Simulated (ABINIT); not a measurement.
# SnS2 (Berndtite-2T): bands and cutoff in G0W0 with ABINIT

Wanted: a converged G0W0 gap of SnS2 (Berndtite-2T), or an estimate of the limit.

Calculated with ABINIT 10.8.3; PBE and many-body steps on it, plane waves.

The database entry behind the starting cell differs from later determinations by our own check (c about 0.5 % short), so it need not match the best structure at ambient conditions.

**1. The starting structure**

It takes space group P-3m1 (No. 164, trigonal). Conventional cell: a = 3.639 Å, b = 3.639 Å, c = 5.868 Å, α = 90.00°, β = 90.00°, γ = 120.00°. Sn has 6 S at 2.56 Å nearest. Nearest to S lie 3 Sn at 2.56 Å. Farther neighbours and most contacts between anions are not listed.

The cell and positions come from the Crystallography Open Database and are kept as given unless a step says otherwise.

**2. Empty states on the mesh, 3×3×2 mesh, 819 bands**

This step: ABINIT 10.8.3; DFT, PBE, plane waves, norm-conserving pseudopotentials.

The sums over transitions need many empty states on a uniform mesh; this step solves for them.

File run.abi:

```
acell 3*1.0 Angstrom
rprim 
  3.639000000016 -0.000000000004 0.000000000000
  -1.819500000005 3.151466444388 0.000000000000
  0.000000000000 0.000000000000 5.868000000000
ntypat 2
znucl 50 16
natom 3
typat 1 2 2
xred 
  0.000000000000 0.000000000000 0.000000000000
  0.333333333333 0.666666666667 0.250000000000
  0.666666666667 0.333333333333 0.750000000000
pp_dirpath "pseudos"
pseudos "Sn.upf, S.upf"
ecut 38
ngkpt 3 3 2
nshiftk 1
shiftk 0 0 0
kptopt 1
chksymbreak 0
irdden 1
istwfk *1
nband 819
prtvol 0
optdriver 6
gwr_task "HDIAGO"
paral_kgb 0
occopt 1
indata_prefix "in"
outdata_prefix "out"
tmpdata_prefix "tmp"
```

The run is started by

```
> OMP_NUM_THREADS=1 mpirun -n 8 abinit run.abi > log
```

The log of the run:

```text
.Version 10.8.3 of ABINIT. v10.8.2 released Aug 2026.

 Symmetries : space group P-3 m 1 (#164); Bravais hP (primitive hexag.)
[... echo of the input left out ...]
== DATASET  1 ==================================================================
-   mpi_nproc: 8, omp_nthreads: 1 (-1 if OMP is not activated)

--- !DatasetInfo
iteration_state: {dtset: 1, }
dimensions: {natom: 3, nkpt: 6, mband: 819, nsppol: 1, nspinor: 1, nspden: 1, mpw: 5155, }
cutoff_energies: {ecut:  38.0, pawecutdg:  -1.0, }
[...]
Indirect band gap semiconductor
 Fundamental gap:     1.903 (eV)
   VBM:     4.862 (eV) at k: [ 0.0000E+00,  0.0000E+00,  0.0000E+00]
   CBM:     6.765 (eV) at k: [ 3.3333E-01,  0.0000E+00,  5.0000E-01]
 Direct gap:         1.967 (eV) at k: [ 0.0000E+00,  0.0000E+00,  0.0000E+00]

== END DATASET(S) ==============================================================
================================================================================

 -outvars: echo values of variables after computation  --------
           etotal      0.0000000000E+00
            nband         819
             nkpt           6
          spgroup         164
 [... the other variables as echoed above ...]

 Calculation completed.
```

Run time: 85 s. Hardware: 8 MPI ranks of Arm Neoverse V2, shared host; peak memory 11 GiB.

Numbers from this step:

| Item | Value |
| --- | --- |
| gap | 1.903 eV |
| k of the valence top | 0, 0, 0 |
| k of the conduction bottom | 0.3333, 0, 0.5 |
| least direct gap | 1.967 eV |
| k points computed | 6 |
| lowest point of the top converged band, above the valence top | 287.2309 eV |

On this mesh the gap is 1.903 eV.

The density comes from a self-consistent run that is not shown.

**3. Screening, 3×3×2 mesh, 174 bands, screening to 127.6 eV**

The RPA dielectric matrix is built and inverted for each q.

This step: RPA screening on PBE, plane waves, norm-conserving pseudopotentials.

Changes to run.abi since step 2:

```diff
@@ -21,10 +21,11 @@
 chksymbreak 0
-irdden 1
 istwfk *1
-nband 819
-prtvol 0
-optdriver 6
-gwr_task "HDIAGO"
-paral_kgb 0
 occopt 1
+irdwfk 1
+optdriver 3
+nband 174
+ecuteps 4.69
+inclvkb 2
+awtr 1
+symchi 1
 indata_prefix "in"
```

The log of the run:

```text
.Version 10.8.3 of ABINIT. v10.8.2 released Aug 2026.

 Symmetries : space group P-3 m 1 (#164); Bravais hP (primitive hexag.)
[... echo of the input left out ...]
== DATASET  1 ==================================================================
-   mpi_nproc: 8, omp_nthreads: 1 (-1 if OMP is not activated)

--- !DatasetInfo
iteration_state: {dtset: 1, }
dimensions: {natom: 3, nkpt: 6, mband: 174, nsppol: 1, nspinor: 1, nspden: 1, mpw: 5155, }
cutoff_energies: {ecut:  38.0, pawecutdg:  -1.0, }
electrons: {nelect:   3.40000000E+01, charge:   0.00000000E+00, occopt:   1.00000000E+00, tsmear:   1.00000000E-02, }

 SCREENING: Calculation of the susceptibility and dielectric matrices

 Based on a program developped by R.W. Godby, V. Olevano, G. Onida, and L. Reining.
 Incorporated in ABINIT by V. Olevano, G.-M. Rignanese, and M. Torrent.
.Using double precision arithmetic ; gwpc =  8

[... cell and pseudopotentials left out ...]
--------------------------------------------------------------------------------

 ==== K-mesh for the wavefunctions ====
 Number of points in the irreducible wedge :     6
[... list of points left out ...]
 Together with 12 symmetry operations and time-reversal symmetry
 yields    18 points in the full Brillouin Zone.

 ==== Q-mesh for the screening function ====
 Number of points in the irreducible wedge :     6
[... list of points left out ...]
 Together with 12 symmetry operations and time-reversal symmetry
 yields    18 points in the full Brillouin Zone.

 setmesh: FFT mesh size selected  =    24x   24x   45
          total number of points  =        25920

 vcoul_init : cutoff-mode = AUXILIARY_FUNCTION
 q-points for optical limit:   1
     1)      0.000010    0.000020    0.000030

- screening: taking advantage of time-reversal symmetry
- Maximum band index for partially occupied states nbvw = 17
- Remaining bands to be divided among processors   nbcw = 157
- Number of bands treated by each node ~19

 Number of electrons calculated from density =   34.0000; Expected =   34.0000
 average of density, n =  0.074868
 r_s =    1.4719
 omega_plasma =   26.3939 [eV]

 calculating chi0 at frequencies [eV] :
  1    0.000000E+00    0.000000E+00
  2    0.000000E+00    2.639395E+01

--------------------------------------------------------------------------------
  q-point number  1        q = ( 0.000000, 0.000000, 0.000000) [r.l.u.]
--------------------------------------------------------------------------------
[... chi0 elements left out ...]
 For q-point:  0.000010 0.000020 0.000030
  dielectric constant =  11.0442
  dielectric constant without local fields =  12.8437

  Average fulfillment of the sum rule on Im[epsilon] for q-point    1 :     72.92  [%]
[... wings left out ...]
  q-point number  2        q = ( 0.333333, 0.000000, 0.000000) [r.l.u.]
--------------------------------------------------------------------------------
[... chi0 elements left out ...]
  Average fulfillment of the sum rule on Im[epsilon] for q-point    2 :     76.71  [%]

 [... 4 further q-points ...]
```

Wall time 15 s (8 MPI ranks); peak memory 1.5 GiB.

Numbers from this step:

```yaml
eps_infinity_with_local_fields_on_this_mesh_along_the_program_s_q_direction: 11.04
the_same_without_local_fields: 12.84
plasma_frequency: 26.39 eV
plane_waves_in_the_screening_matrix: 233
```

Local fields lower ε∞ by 14 %. On a Γ-centred mesh this coarse the value itself is usually too large, while a short band sum pulls it down.

**4. 174 bands, 127.6 eV**

The self-energy is evaluated for the states that the input lists, and the levels follow from it, in one-shot runs by the linearised quasiparticle equation.

This step: G0W0 on PBE, plane waves, norm-conserving pseudopotentials.

Changes to run.abi since step 3:

```diff
@@ -24,8 +24,19 @@
 irdwfk 1
-optdriver 3
+optdriver 4
 nband 174
+gwcalctyp 0
+ecutsigx 38
+symsigma 1
+nkptgw 3
+kptgw 
+  0.0000000000 0.0000000000 0.0000000000
+  0.3333333333 0.0000000000 0.5000000000
+  0.0000000000 0.0000000000 0.5000000000
+bdgw 
+  15 19
+  16 19
+  16 19
 ecuteps 4.69
-inclvkb 2
-awtr 1
-symchi 1
+irdscr 1
+ppmodel 1
 indata_prefix "in"
```

The log of the run:

```text
.Version 10.8.3 of ABINIT. v10.8.2 released Aug 2026.

 Symmetries : space group P-3 m 1 (#164); Bravais hP (primitive hexag.)
[... echo of the input left out ...]
== DATASET  1 ==================================================================
-   mpi_nproc: 8, omp_nthreads: 1 (-1 if OMP is not activated)

--- !DatasetInfo
iteration_state: {dtset: 1, }
dimensions: {natom: 3, nkpt: 6, mband: 174, nsppol: 1, nspinor: 1, nspden: 1, mpw: 5155, }
cutoff_energies: {ecut:  38.0, pawecutdg:  -1.0, }
electrons: {nelect:   3.40000000E+01, charge:   0.00000000E+00, occopt:   1.00000000E+00, tsmear:   1.00000000E-02, }

 SIGMA: Calculation of the GW corrections

 Based on a program developped by R.W. Godby, V. Olevano, G. Onida, and L. Reining.
 Incorporated in ABINIT by V. Olevano, G.-M. Rignanese, and M. Torrent.
.Using double precision arithmetic ; gwpc =  8

[... cell and pseudopotentials left out ...]
--------------------------------------------------------------------------------

 ==== K-mesh for the wavefunctions ====
 Number of points in the irreducible wedge :     6
[... list of points left out ...]
 Together with 12 symmetry operations and time-reversal symmetry
 yields    18 points in the full Brillouin Zone.

 ==== Q-mesh for screening function ====
 Number of points in the irreducible wedge :     6
[... list of points left out ...]
 Together with 12 symmetry operations and time-reversal symmetry
 yields    18 points in the full Brillouin Zone.

 vcoul_init : cutoff-mode = AUXILIARY_FUNCTION
 q-points for optical limit:   1
     1)      0.000010    0.000020    0.000030
 setmesh: FFT mesh size selected  =    36x   36x   64
          total number of points  =        82944

 Number of electrons calculated from density =   34.0000; Expected =   34.0000
 average of density, n =  0.074868
 r_s =    1.4719
 omega_plasma =   26.3939 [eV]

 === KS Band Gaps ===
  >>>> For spin  1
   Minimum direct gap =   1.9668 [eV], located at k-point      :   0.0000  0.0000  0.0000
   Fundamental gap    =   1.9035 [eV], Top of valence bands at :   0.0000  0.0000  0.0000
                                       Bottom of conduction at :   0.3333  0.0000  0.5000
 SIGMA fundamental parameters:
 PLASMON POLE MODEL  1
 number of plane-waves for SigmaX                 5155
 number of plane-waves for SigmaC and W            233
 number of plane-waves for wavefunctions          5155
 number of bands                                   174
 number of independent spin polarizations            1
 number of spinorial components                      1
 number of k-points in IBZ                           6
 number of q-points in IBZ                           6
 number of symmetry operations                      12
 number of k-points in BZ                           18
 number of q-points in BZ                           18
 number of frequencies for dSigma/dE                 9
 frequency step for dSigma/dE [eV]                0.25
 number of omega for Sigma on real axis              0
 max omega for Sigma on real axis  [eV]           0.00
 zcut for avoiding poles [eV]                     0.10

 EPSILON^-1 parameters (SCR file):
 dimension of the eps^-1 matrix on file            233
 dimension of the eps^-1 matrix used               233
 number of plane-waves for wavefunctions          5155
 number of bands                                   174
 number of q-points in IBZ                           6
 number of frequencies                               2
 number of real frequencies                          1
 number of imag frequencies                          1

 matrix elements of self-energy operator (all in [eV])

 Perturbative Calculation

--- !SelfEnergy_ee
iteration_state: {dtset: 1, }
kpoint     : [   0.000,    0.000,    0.000, ]
spin       : 1
KS_gap     :    1.967
QP_gap     :    2.898
Delta_QP_KS:    0.931
data: !SigmaeeData |
     Band     E0 <VxcDFT>   SigX SigC(E0)      Z dSigC/dE  Sig(E)    E-E0       E
       15   4.476 -13.684 -16.341   2.036   0.771  -0.298 -14.162  -0.478   3.997
       16   4.476 -13.684 -16.341   2.036   0.771  -0.298 -14.162  -0.478   3.997
       17   4.862 -13.523 -16.120   1.943   0.773  -0.294 -14.028  -0.505   4.357
       18   6.828 -13.103  -8.858  -3.711   0.798  -0.254 -12.677   0.427   7.255
       19   8.516 -10.943  -6.247  -4.281   0.808  -0.238 -10.608   0.335   8.851

--- !SelfEnergy_ee
iteration_state: {dtset: 1, }
kpoint     : [   0.333,    0.000,    0.500, ]
spin       : 1
KS_gap     :    2.444
QP_gap     :    3.341
Delta_QP_KS:    0.896
data: !SigmaeeData |
     Band     E0 <VxcDFT>   SigX SigC(E0)      Z dSigC/dE  Sig(E)    E-E0       E
       16   3.792 -12.736 -15.637   2.161   0.774  -0.292 -13.308  -0.573   3.219
[...]
--- !SelfEnergy_ee
iteration_state: {dtset: 1, }
kpoint     : [   0.000,    0.000,    0.500, ]
spin       : 1
KS_gap     :    3.371
QP_gap     :    4.354
Delta_QP_KS:    0.983
data: !SigmaeeData |
     Band     E0 <VxcDFT>   SigX SigC(E0)      Z dSigC/dE  Sig(E)    E-E0       E
[...]
17   4.615 -13.802 -16.412   2.000   0.771  -0.297 -14.273  -0.471   4.144
       18   7.986 -13.896  -9.397  -3.850   0.790  -0.266 -13.384   0.513   8.499
       19   8.596 -11.147  -6.403  -4.306   0.808  -0.237 -10.793   0.354   8.950

== END DATASET(S) ==============================================================
================================================================================

 -outvars: echo values of variables after computation  --------
           etotal      0.0000000000E+00
            nband         174
             nkpt           6
          spgroup         164
 [... the other variables as echoed above ...]

 Calculation completed.
```

Run time: 7.7 s. Hardware: 8 MPI ranks; peak memory 1.3 GiB; 61 s of CPU time.

Numbers from this step:

```
G0W0 gap on the points computed              : 2.8 eV
starting gap on the mesh                     : 1.903 eV
k of the valence top                         : 0, 0, 0
k of the conduction bottom                   : 0.3333, 0, 0.5
Z at the valence top                         : 0.773
Z at the conduction bottom                   : 0.796
least direct G0W0 gap on the computed points : 2.898 eV
```

The gap on the mesh goes from 1.90 eV to 2.80 eV, a correction of +0.90 eV.

**5. Screening, 3×3×2 mesh, 256 bands, screening to 169 eV**

This step: RPA screening on PBE, plane waves, norm-conserving pseudopotentials.

Changes to run.abi since step 4:

```diff
@@ -24,19 +24,8 @@
 irdwfk 1
-optdriver 4
-nband 174
-gwcalctyp 0
-ecutsigx 38
-symsigma 1
-nkptgw 3
-kptgw 
-  0.0000000000 0.0000000000 0.0000000000
-  0.3333333333 0.0000000000 0.5000000000
-  0.0000000000 0.0000000000 0.5000000000
-bdgw 
-  15 19
-  16 19
-  16 19
-ecuteps 4.69
-irdscr 1
-ppmodel 1
+optdriver 3
+nband 256
+ecuteps 6.21
+inclvkb 2
+awtr 1
+symchi 1
 indata_prefix "in"
```

The log of the run:

```text
.Version 10.8.3 of ABINIT. v10.8.2 released Aug 2026.

 Symmetries : space group P-3 m 1 (#164); Bravais hP (primitive hexag.)
[... echo of the input left out ...]
== DATASET  1 ==================================================================
-   mpi_nproc: 8, omp_nthreads: 1 (-1 if OMP is not activated)

--- !DatasetInfo
iteration_state: {dtset: 1, }
dimensions: {natom: 3, nkpt: 6, mband: 256, nsppol: 1, nspinor: 1, nspden: 1, mpw: 5155, }
cutoff_energies: {ecut:  38.0, pawecutdg:  -1.0, }
electrons: {nelect:   3.40000000E+01, charge:   0.00000000E+00, occopt:   1.00000000E+00, tsmear:   1.00000000E-02, }

 SCREENING: Calculation of the susceptibility and dielectric matrices

 Based on a program developped by R.W. Godby, V. Olevano, G. Onida, and L. Reining.
 Incorporated in ABINIT by V. Olevano, G.-M. Rignanese, and M. Torrent.
.Using double precision arithmetic ; gwpc =  8

[... cell and pseudopotentials left out ...]
--------------------------------------------------------------------------------

 ==== K-mesh for the wavefunctions ====
 Number of points in the irreducible wedge :     6
[... list of points left out ...]
 Together with 12 symmetry operations and time-reversal symmetry
 yields    18 points in the full Brillouin Zone.

 ==== Q-mesh for the screening function ====
 Number of points in the irreducible wedge :     6
[... list of points left out ...]
 Together with 12 symmetry operations and time-reversal symmetry
 yields    18 points in the full Brillouin Zone.

 setmesh: FFT mesh size selected  =    24x   24x   45
          total number of points  =        25920

 vcoul_init : cutoff-mode = AUXILIARY_FUNCTION
 q-points for optical limit:   1
     1)      0.000010    0.000020    0.000030

- screening: taking advantage of time-reversal symmetry
- Maximum band index for partially occupied states nbvw = 17
- Remaining bands to be divided among processors   nbcw = 239
- Number of bands treated by each node ~29

 Number of electrons calculated from density =   34.0000; Expected =   34.0000
 average of density, n =  0.074868
 r_s =    1.4719
 omega_plasma =   26.3939 [eV]

 calculating chi0 at frequencies [eV] :
  1    0.000000E+00    0.000000E+00
  2    0.000000E+00    2.639395E+01

--------------------------------------------------------------------------------
  q-point number  1        q = ( 0.000000, 0.000000, 0.000000) [r.l.u.]
--------------------------------------------------------------------------------
[... chi0 elements left out ...]
 For q-point:  0.000010 0.000020 0.000030
  dielectric constant =  11.0413
  dielectric constant without local fields =  12.8462

  Average fulfillment of the sum rule on Im[epsilon] for q-point    1 :     81.82  [%]
[... wings left out ...]
  q-point number  2        q = ( 0.333333, 0.000000, 0.000000) [r.l.u.]
--------------------------------------------------------------------------------
[... chi0 elements left out ...]
  Average fulfillment of the sum rule on Im[epsilon] for q-point    2 :     84.73  [%]

 [... 4 further q-points ...]
```

The job ended after 24 s (8 MPI ranks; peak memory 1.8 GiB).

Numbers from this step:

| Property | Result |
| --- | --- |
| ε∞ with local fields, on this mesh, along the program's q direction | 11.04 |
| the same without local fields | 12.85 |
| plasma frequency | 26.39 eV |
| plane waves in the screening matrix | 313 |

[end of part 1 of 2]

[Paths, hosts, dates, memory and timing lines, banners, echoed tables and standing remarks are left out of the program output.]

[Logs are printed without paths, hosts, clocks, repeated set-up lines and the standing remarks that a program may print on its own settings, such as how far it seeks lower states.]

[Runs of the session that timed out or met a known fault of the program may be left out.]

[Hosts, paths, dates, database ids (printed as entryN), source tags and the programs' standing remarks are cut or masked in the printed files.]

[G0W0 gaps are taken among the corrected bands and points alone; a level outside them can change the order at an edge.]

[Where the unnamed code stands beside ABINIT at settings called matched, ABINIT's density can come from a denser mesh and the files from another edition; pairs whose starting gaps differed by over 0.03 eV were left out, so agreement reads better than it is.]
